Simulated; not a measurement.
# B_O in Al2O3 (R-3c), charge −1, part 2 of 2

Aim: the structure, spin and electronic states of B_O in Al2O3 (R-3c) with charge −1. The model is a cell of 80 host atoms with 1 O taken out and 1 B put in.

Plane-wave PAW DFT, PBEsol; relaxation and single points of a defect supercell at fixed charge in a uniform background.

So far: The starting structure; Relaxing the atoms, PBEsol.

## 3. Single point on the relaxed structure

Level of this step: plane-wave PAW DFT, PBEsol; single point of a charged defect supercell on the structure relaxed with PBEsol; PAW set soft_1.

Defect states can disperse in a cell of this size, so the energy is taken again at a 2×2×2 shifted mesh, on the relaxed structure. This run also reports how far each state near the gap is spread, and the spin density at the nuclei.

The sampling is now a 2×2×2 shifted mesh.

Input file qm1_M2.point/input.yaml:

```yaml
crystal:
  checkpoint: "../qm1_M2.relax.run"
  host: checkpoint
total_charge: -1
basis:
  ecutwfc: 420
  xc_grid: 2
hamiltonian:
  xc: pbesol
  pseudopotentials: { kind: paw, paw: { folder: soft_1 }, xc_functional: pbe }
kpoints:
  mp_grid: { grid: [2, 2, 2], shift: [0.5, 0.5, 0.5] }
magnetization:
  spin_polarized: true
  initial_magnetization: 2
  spin_locking: { lock_magnetization: hard }
scf:
  occupations: { method: fermi_dirac, width: 0.01 }
  max_iter: 60
output:
  forces: true
  eigenvalues: true
  charged_corrections:
    epsilon: [3.29, 3.29, 3.26]
    static_epsilon: [9.66, 9.66, 11.75]
    defect_position: [0.625, 0.277916, 0.472084]
  eigenstates: { localisation: true }
  populations: true
  efg: {}
  band_densities: [{ bands: [v1, v1] }, { bands: [c1, c1] }]
  write_density: true
  write_potential: true
  volumetric_format: npy
checkpoint:
  read: "../qm1_M2.relax.run"
  write: "../qm1_M2.point.run"
  compress: false
  write_wavefunctions: false
  write_every: 100000
```

The run is started by

```
$ dft run input.yaml --threads 4 --pin off --max-ram 7536MiB --backend cpu --events-out ev --progress --plain --runs-dir out
```

Numbers of over 12 decimals in the logs are rounded to 6 here.

The program printed:

```text
[...]
crystal.checkpoint: the structure is that of <dir>, a `relax` run, at its step 6: its result, under pbesol at a charge of -1 e; 80 atoms read, 0 with a starting moment; crystal.structure_sha256 for this input is
[...]
Crystal: 80 atoms, lattice volume = 684.717 Å³
Basis set: ecut = 420 eV, 13355 PW (Γ), exchange–correlation on 144×144×144 points (8 copies of the dense FFT grid, shifted against one another)
Bands: 272, of which v1, the nominal top of the filled ones, is band 191 counted from 1 (190 counted from 0)
Symmetry: 1 space group operations
[...]
k-points: 4 of 8 (time reversal used)
[...]
Starting moments: Σ|m| = 2 μB on 80 of 80 sites; this step starts from the density that it was given
[...]
SCF iter   6: F=-43402.920648 eV  HF=-43402.920648 eV  |F-HF|=2.75e-9  |Δ(HF+E_count)|=   1.17e-7  Δρ=9.83e-7 (↑9.81e-7 ↓9.83e-7)  dr2=1.73e-8  dr2_m=1.13e-9  M=2.000 μB ∫|m|=2.066 μB  ethr=2.62e-11  ⟨swp⟩=13.1  Hψ=14522  notcnv=0
SCF 1 converged in 6 iterations: F = -43402.920648 eV  dr2 = 1.73e-8
[...]
SCF converged after 6 iterations
Stability checked in part: among states of this total moment the steps that led to this state did not find it unstable. No probe was made; neither looks for a lower state of another moment (fixed_total_moment; see scf.lower_state_search)
Magnetization: 2.0000 μB (192.0000 up, 190.0000 down)
Absolute magnetization: 2.0703 μB (∫|ρ↑−ρ↓|, with the PAW one-centre terms)
[...]
Per-site moments (μB) at R_I (Å): [(7.266232547185754e-5, 0.757922), (0.015153, 0.771915), (4.4032468956662085e-5, 0.765206), [... 77 left out ...]
Free energy (F): -43402.920648 eV
[...]
Internal energy: -43402.920648 eV  (E = F + TS)
E sigma→0 (E₀):  -43402.920648 eV
Fermi energy:    11.532170 (↑ 12.588180, ↓ 11.278372) eV
[...]
--- Forces (eV/Å), atoms counted from 1 ---
  atom   1  Al    -0.00398848    -0.00027263     0.00133121
  atom   2  Al    -0.01791189    -0.00821596     0.00657946
  [... 13 atoms left out ...]
  atom  16  O     -0.00098875     0.01126179    -0.00381485
  [... 24 atoms left out ...]
  atom  41  Al     0.01654540     0.01148161    -0.00413052
  [... 3 atoms left out ...]
  atom  45  O     -0.00018847    -0.00266403     0.00171570
  [... 3 atoms left out ...]
  atom  49  B     -0.01444189     0.01864376    -0.00372880
  [... 3 atoms left out ...]
  atom  53  Al     0.00562645    -0.01515510    -0.00120409
  atom  54  Al     0.01030504    -0.01119924    -0.00017456
  [... 2 atoms left out ...]
  atom  57  O      0.00423090     0.00123658    -0.00510014
  atom  58  O     -0.01557056     0.00512130    -0.00897119
  [... 21 atoms left out ...]
  atom  80  O     -0.00889645     0.00436663     0.00471312
  max |Σ_I F_I| component: 1.25e-5 eV/Å
--- PAW observables at the nuclei: V_zz in 10²¹ V/m², potentials from the cell's mean, atoms counted from 1 ---
  [... 2 lines on atoms farther from the defect left out ...]
  atom   2  Al V_zz =    -5.271071   η = 0.1383   by run symmetry: allowed
            electrostatic potential = -1232.845898 V   contact ρ = 10084.632074 e/Å³   contact ρ_s (e/Å³): all electrons +0.510448, valence +0.512246
  [... 26 lines on atoms farther from the defect left out ...]
  atom  16  O  V_zz =    -3.331148   η = 0.7512   by run symmetry: allowed
[...]
atom  41  Al V_zz =    -5.274365   η = 0.1380   by run symmetry: allowed
[...]
atom  45  O  V_zz =    -3.474849   η = 0.4352   by run symmetry: allowed
[...]
atom  49  B  V_zz =    -2.934057   η = 0.0050   by run symmetry: allowed
[...]
atom  53  Al V_zz =    -2.934827   η = 0.1582   by run symmetry: allowed
[...]
atom  54  Al V_zz =    -2.935967   η = 0.1593   by run symmetry: allowed
[...]
atom  57  O  V_zz =    -3.473441   η = 0.4347   by run symmetry: allowed
[...]
atom  58  O  V_zz =    -3.038018   η = 0.6259   by run symmetry: allowed
[...]
atom  80  O  V_zz =    -3.329629   η = 0.7515   by run symmetry: allowed
[...]
F Makov-Payne    = n/a  (the rows are of the electrons' constant alone; dft place-levels tells what screens the charge)
[...]
--- Band table (eV; the first three rows and the last of 8) ---
[...]
[... further k-points left out ...]
--- Löwdin populations: 80 sites ---
  site symbol       q [e]    m [muB]
     0     Al      1.7490     0.0007
     1     Al      1.8684     0.0428
  [... 13 atoms left out ...]
    15      O      6.7722     0.0519
  [... 24 atoms left out ...]
    40     Al      1.8684     0.0428
  [... 3 atoms left out ...]
    44      O      6.7682     0.0366
  [... 3 atoms left out ...]
    48      B      3.9979     1.3614
  [... 3 atoms left out ...]
    52     Al      1.8209     0.0675
    53     Al      1.8208     0.0675
  [... 2 atoms left out ...]
    56      O      6.7682     0.0366
    57      O      6.7911     0.0022
  [... 21 atoms left out ...]
    79      O      6.7721     0.0520
  spilling = 0.007983 (of n_electrons = 382.000000)
--- Band densities, each state counted as filled ---
  window                                       electrons  max residual (eV)  cut levels
  bands: [v1, v1]                    1.000000 + 1.000000             5.6e-5           0
  bands: [c1, c1]                    1.000000 + 1.000000             1.0e-4           0
```

Run time: 2.4 min. Hardware: 4 threads of Arm Neoverse V1, shared host; peak memory 3.9 GiB; 9.1 min of CPU time.

Under PBEsol at a 2×2×2 shifted mesh the largest force component on this structure is 0.02 eV/Å.

States next to the filling edge at the first k-point, on the run's own zero (eigenstates.tsv). The participation number counts the atoms that a state is spread over, of 80; bands count from 0.

```
spin  band  energy (eV)  occupation  participation  largest share on  share
down   184        7.257        1.00           34.1               O26   0.06
down   185        7.299        1.00           27.7               O80   0.09
down   186        7.369        1.00           47.0               O39   0.04
down   187        7.434        1.00           32.6               O16   0.08
down   188        7.746        1.00           10.2               B49   0.27
down   189       10.680        1.00            4.5               B49   0.44
down   190       11.936        0.00            4.2               B49   0.46
down   191       12.648        0.00            3.9               B49   0.49
down   192       14.015        0.00           77.8               B49   0.02
down   193       15.441        0.00           77.3               O48   0.02
down   194       16.371        0.00           62.0              Al12   0.03
  up   186        7.343        1.00           42.3               O37   0.05
  up   187        7.387        1.00           37.0               O58   0.07
  up   188        7.418        1.00           31.9               O16   0.09
  up   189       10.202        1.00            4.5               B49   0.44
  up   190       10.516        1.00            4.0               B49   0.48
  up   191       11.188        1.00            3.3               B49   0.54
  up   192       13.985        0.00           77.8               O39   0.02
  up   193       15.415        0.00           77.3               O48   0.02
  up   194       16.358        0.00           63.3              Al12   0.03
  up   195       16.421        0.00           55.9              Al62   0.04
  up   196       16.482        0.00           61.3              Al53   0.04
```

Under PBEsol at the first k-point of a 2×2×2 shifted mesh, the highest filled state is spin up, spread over 3 of 80 atoms, and the lowest empty one, 0.75 eV above it, is spin down, spread over 4 of 80 atoms.

Löwdin populations of the atoms near the centre, and their excess over far atoms of the same element, which can also hold differences between inequivalent host sites (the log counts sites from 0):

```
atom  distance from the centre (Å)  electrons  excess
 B49                          0.09      3.998       -
Al41                          1.98      1.868   0.115
Al53                          1.99      1.821   0.068
Al54                          1.99      1.821   0.068
 Al2                          1.99      1.868   0.115
 O80                          2.59      6.772  -0.007
 O16                          2.59      6.772  -0.006
 O45                          2.76      6.768  -0.010
```

The largest moments in the atoms' spheres: B49 0.58, O80 0.05, O16 0.05, O45 0.03, O57 0.03, O50 0.03 μB.

Isotropic hyperfine couplings from the contact spin densities (Fermi contact term with core polarisation, no dipolar part), the largest:

```
atom  isotope  distance from the centre (Å)  contact spin density (e/Å³)  A (MHz)
Al54     27Al                          1.99                         1.56    134.8
Al53     27Al                          1.99                         1.56    134.7
Al41     27Al                          1.98                        0.511     44.1
 Al2     27Al                          1.99                        0.510     44.1
 O45      17O                          2.76                        0.544    -24.4
 O57      17O                          2.77                        0.543    -24.4
 O80      17O                          2.59                        0.513    -23.1
 O16      17O                          2.59                        0.513    -23.0
 O26      17O                          2.92                        0.298    -13.4
 O50      17O                          2.92                        0.298    -13.4
```

Spin density in the bc plane at fractional x = 0.625, through the centre, with atoms of Al and B and O within 0.45 Å of it.

Values in e/Å³, 13 rows by 16 columns, each cell a mean:
```
0.00 0.00 0.00 0.00 0.00 0.00 0.00 0.00 0.00 0.00 0.00 0.00 0.00 0.00 0.00 0.00
0.00 0.00 0.00 0.00 0.00 0.00 0.00 0.00 0.00 0.00 0.00 0.00 0.00 0.00 0.00 0.00
0.00 0.00 0.00 0.00 0.00 0.00 0.00 0.00 0.00 0.00 0.00 0.00 0.00 0.00 0.00 0.00
0.00 0.00 0.00 0.00 0.00 0.00 0.00 0.00 0.00 0.00 0.00 0.00 0.00 0.00 0.00 0.00
0.00 0.01 0.04 0.07 0.03 0.00 0.00 0.00 0.00 0.00 0.00 0.00 0.00 0.00 0.00 0.00
0.00 0.03 0.13 0.21 0.19 0.07 0.01 0.00 0.00 0.00 0.00 0.00 0.00 0.00 0.00 0.00
0.00 0.02 0.12 0.27 0.28 0.22 0.06 0.01 0.00 0.00 0.00 0.00 0.00 0.00 0.00 0.00
0.00 0.00 0.02 0.10 0.23 0.33 0.16 0.03 0.00 0.00 0.00 0.00 0.00 0.00 0.00 0.00
0.00 0.00 0.00 0.01 0.05 0.11 0.11 0.04 0.00 0.00 0.00 0.00 0.00 0.00 0.00 0.00
0.00 0.00 0.00 0.00 0.00 0.01 0.01 0.01 0.00 0.00 0.00 0.00 0.00 0.00 0.00 0.00
0.00 0.00 0.00 0.00 0.00 0.00 0.00 0.00 0.00 0.00 0.00 0.00 0.00 0.00 0.00 0.00
0.00 0.00 0.00 0.00 0.00 0.00 0.00 0.00 0.00 0.00 0.00 0.00 0.00 0.00 0.00 0.00
0.00 0.00 0.00 0.00 0.00 0.00 0.00 0.00 0.00 0.00 0.00 0.00 0.00 0.00 0.00 0.00
```
Columns run along b (10.3 Å), rows up along c (10.3 Å). Atoms in or near the plane, at fractional coordinates: Al at (0.07, 0.07), Al at (0.18, 0.18), B at (0.29, 0.46), O at (0.28, 0.97), Al at (0.57, 0.08), Al at (0.67, 0.18), O at (0.78, 0.47), Al at (0.57, 0.57), Al at (0.68, 0.68), O at (0.78, 0.97).

Valence density in the bc plane at fractional x = 0.625, through the centre, with atoms of Al and B and O within 0.45 Å of it. It is the smooth field of the valence electrons, not physical close to the nuclei.

Ten steps, logarithmic in the rise over the least value, from '0' (0.1 e/Å³) to '9' (7.4 e/Å³), each cell a mean:
```
34322369985201344322589974102
35432146886311345431257875201
24442012455310135531013554200
02332100122200013332000122100
01122111110000011222111100000
11111122332000112211123321000
11221013454311122210023443111
22221102355422222221013454321
12222222234432122222111234321
11122333222222101123333212221
10023344431001100024566410011
22123444442101222124689741002
44322344444211234322589974112
45532234444310244431257875202
34542112344320124431013554201
12332100122210012332000122100
01222110011100001222111100000
11211112221000011111123321000
12221013443200112210024443211
22221002344321122221013454321
22222211234332122222112344322
00122333212222101123332212221
10013466521011100023565410011
22112579862001232124689741002
```
Columns run along b (10.3 Å), rows up along c (10.3 Å). Atoms in or near the plane, at fractional coordinates: Al at (0.07, 0.07), Al at (0.18, 0.18), B at (0.29, 0.46), O at (0.28, 0.97), Al at (0.57, 0.08), Al at (0.67, 0.18), O at (0.78, 0.47), Al at (0.57, 0.57), Al at (0.68, 0.68), O at (0.78, 0.97).

Electrostatic potential energy in the bc plane at fractional x = 0.625, through the centre, with atoms of Al and B and O within 0.45 Å of it. With pseudopotentials it is smooth inside the atoms' cores, unlike the true potential.

Ten even steps from '_' (-25 eV) to '@' (13 eV), each cell a mean:
```
%%##++++**%%==______##@@@@@@@@%%**++**####..____--@@@@@@@@
@@%%%%%%%%@@%%++..__++@@@@@@@@%%##%%%%%%@@##::__..##@@@@@@
@@@@%%@@@@@@@@@@%%**%%@@@@@@@@@@%%%%@@@@@@@@@@##**%%@@@@@@
@@@@@@@@@@@@@@@@@@@@@@@@@@@@@@@@@@%%%%@@@@@@@@@@@@@@@@@@@@
@@@@%%%%##%%@@@@@@@@@@@@@@@@@@@@%%######%%@@@@@@@@@@@@@@@@
@@@@%%**++++**%%@@@@@@@@@@@@@@@@%%**==++++##@@@@@@@@@@@@@@
@@@@%%**++++++**%%%%%%@@@@@@@@@@%%**++****++**%%%%@@@@@@@@
%%%%%%##++++**++**%%%%%%%%%%##%%%%%%**++##**++##%%%%@@@@%%
++**##%%##**++++**%%@@@@%%**++++**####**++++++##%%@@@@%%**
==++++##%%%%##**##%%@@@@%%**==**++++##%%##****##%%@@@@%%**
==++**++##%%##**##@@@@@@@@##++**##**++%%##==**%%@@@@@@@@##
**++++++**##==..::**@@@@@@@@##++++++++##++____::%%@@@@@@%%
%%##****##%%++______**@@@@@@@@%%**++++####..____--@@@@@@@@
@@##%%%%%%@@%%++..__--%%@@@@@@@@%%%%%%%%@@##--__..##@@@@@@
@@%%%%%%@@@@@@@@##++**%%@@@@@@@@@@%%@@@@@@@@@@####%%@@@@@@
@@@@%%%%@@@@@@@@@@@@@@@@@@@@@@@@@@%%%%@@@@@@@@@@@@@@@@@@@@
@@@@%%##**##%%@@@@@@@@@@@@@@@@@@%%######%%@@@@@@@@@@@@@@@@
@@@@##++==++**%%@@@@@@@@@@@@@@@@%%**==++++##@@@@@@@@@@@@@@
@@@@%%++++##**++%%@@@@@@@@@@@@@@%%**++****++##%%%%@@@@@@@@
##%%%%##++**##++**%%%%@@@@%%##%%%%%%**++##**++####%%@@%%%%
++++######++++++++%%%%@@%%**++++**####**++++++##%%%%%%##++
++**++**%%####**##%%@@@@%%**==****++##%%##****%%@@@@@@##++
++####++**%%++++##@@@@@@@@%%++**##**++%%##++**%%@@@@@@%%**
**++++++++##..__..**@@@@@@@@##++++++++##++____--%%@@@@@@%%
```
Columns run along b (10.3 Å; values clipped at the 3rd and 97th percentile), rows up along c (10.3 Å). Atoms in or near the plane, at fractional coordinates: Al at (0.07, 0.07), Al at (0.18, 0.18), B at (0.29, 0.46), O at (0.28, 0.97), Al at (0.57, 0.08), Al at (0.67, 0.18), O at (0.78, 0.47), Al at (0.57, 0.57), Al at (0.68, 0.68), O at (0.78, 0.97).

From the caveats of place-levels on the PBEsol run of this state at a 2×2×2 shifted mesh, each cut to its opening words:

- charge −1 (2 μB): its displacements don't fall off away from the defect: farther atoms stand 0.017 Å off the host's places

## 4. Summary of results

```json
{"charge": "−1", "total moment": "2.00 μB, locked in the input", "energy over the lowest state of this charge, uncorrected": "0.16 eV", "energy gained in the first finished relaxation of this state as set up": "2.71 eV, from the randomly displaced start", "largest displacement from the ideal sites": "0.15 Å", "neighbours of B49": "Al 1.94, Al 1.94, Al 2.05, Al 2.05, O 2.67, O 2.67 Å", "correction by place-levels, image charge and alignment (PBEsol)": "0.23 eV", "move of B49 off its site": "0.10 Å", "highest filled state at the first k-point": "spin up, spread over 3 of 80 atoms", "lowest empty state at the first k-point": "0.75 eV above it, spin down, spread over 4 of 80 atoms", "largest contact hyperfine coupling": "135 MHz (27Al, Al54)"}
```

What this shows: At charge −1 the cell relaxes by 2.71 eV from its start (a figure that depends in part on that start) in its first finished relaxation; after the last one (PBEsol) atoms stand up to 0.15 Å from the ideal sites; at the first k-point the highest filled state is spread over 3 of 80 atoms and the lowest empty one lies 0.75 eV above it. place-levels (PBEsol) holds charge −1 at 0 μB (lowest) and 2 μB (0.14 eV over the lowest), and puts (0/−1) at 3.80 eV (no change of the lowest state) and (−1/−2) at 4.98 eV above the valence top, with a gap of 6.04 eV. Another run of this charge, with another spin or start, lies 0.16 eV lower under PBEsol at a 2×2×2 shifted mesh, a margin that sampling or further relaxation can turn. The energy fell by 2.715 eV from the randomly displaced start; against the sites as typed, O58 ends farthest off, by 0.15 Å, once the mean shift is taken out. Limits: PBEsol makes the gap too small and tends to spread out bound carriers.

[Logs are printed without paths, hosts, clocks, repeated set-up lines and the standing remarks that a program may print on its own settings, such as how far it seeks lower states.]

[Hosts, paths, dates, database ids (printed as entryN), source tags and the programs' standing remarks are cut or masked in the printed files.]

[A defect's name tells the site on which it was built; relaxed atoms can leave that site.]

[For some hosts the program warned that the k-mesh of the response run may be too coarse for force constants and the static dielectric constant; such warnings are not shown here.]
